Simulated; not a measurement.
Computed results, one entry a study.

```
! title: The energy per atom of Ti2C (Fd-3m)
! method: plane-wave PAW DFT, r2SCAN; relaxation of a reference phase for chemical potentials; PAW set soft_1
! program: unnamed code
! settings: cutoff 500 eV, 8×8×8 k-mesh, smearing width 0.05 eV, PAW set soft 1
! cost: 1 run, 50 s in all on 4 threads of Arm Neoverse V1, shared host (the runs of this entry)
! formation energy from Ti (hcp) and C (diamond): -0.794 eV/atom
! volume per atom, start and end: 13.37 and 13.35 Å³
! cell vectors at the end, lengths: 6.097, 6.097, 6.097 Å
CELL_PARAMETERS angstrom
0.00000 4.31088 4.31088
4.31088 0.00000 4.31088
4.31088 4.31088 0.00000
ATOMIC_POSITIONS crystal
Ti 0.35618 0.88127 0.88127
Ti 0.88127 0.88127 0.88127
Ti 0.88127 0.88127 0.35618
Ti 0.36873 0.89382 0.36873
Ti 0.36873 0.36873 0.36873
Ti 0.89382 0.36873 0.36873
Ti 0.36873 0.36873 0.89382
Ti 0.88127 0.35618 0.88127
C 0.12500 0.12500 0.12500
C 0.62500 0.12500 0.12500
C 0.12500 0.12500 0.62500
C 0.12500 0.62500 0.12500
```

[Logs are printed without paths, hosts, clocks, repeated set-up lines and the standing remarks that a program may print on its own settings, such as how far it seeks lower states.]

[Hosts, paths, dates, database ids (printed as entryN), source tags and the programs' standing remarks are cut or masked in the printed files.]
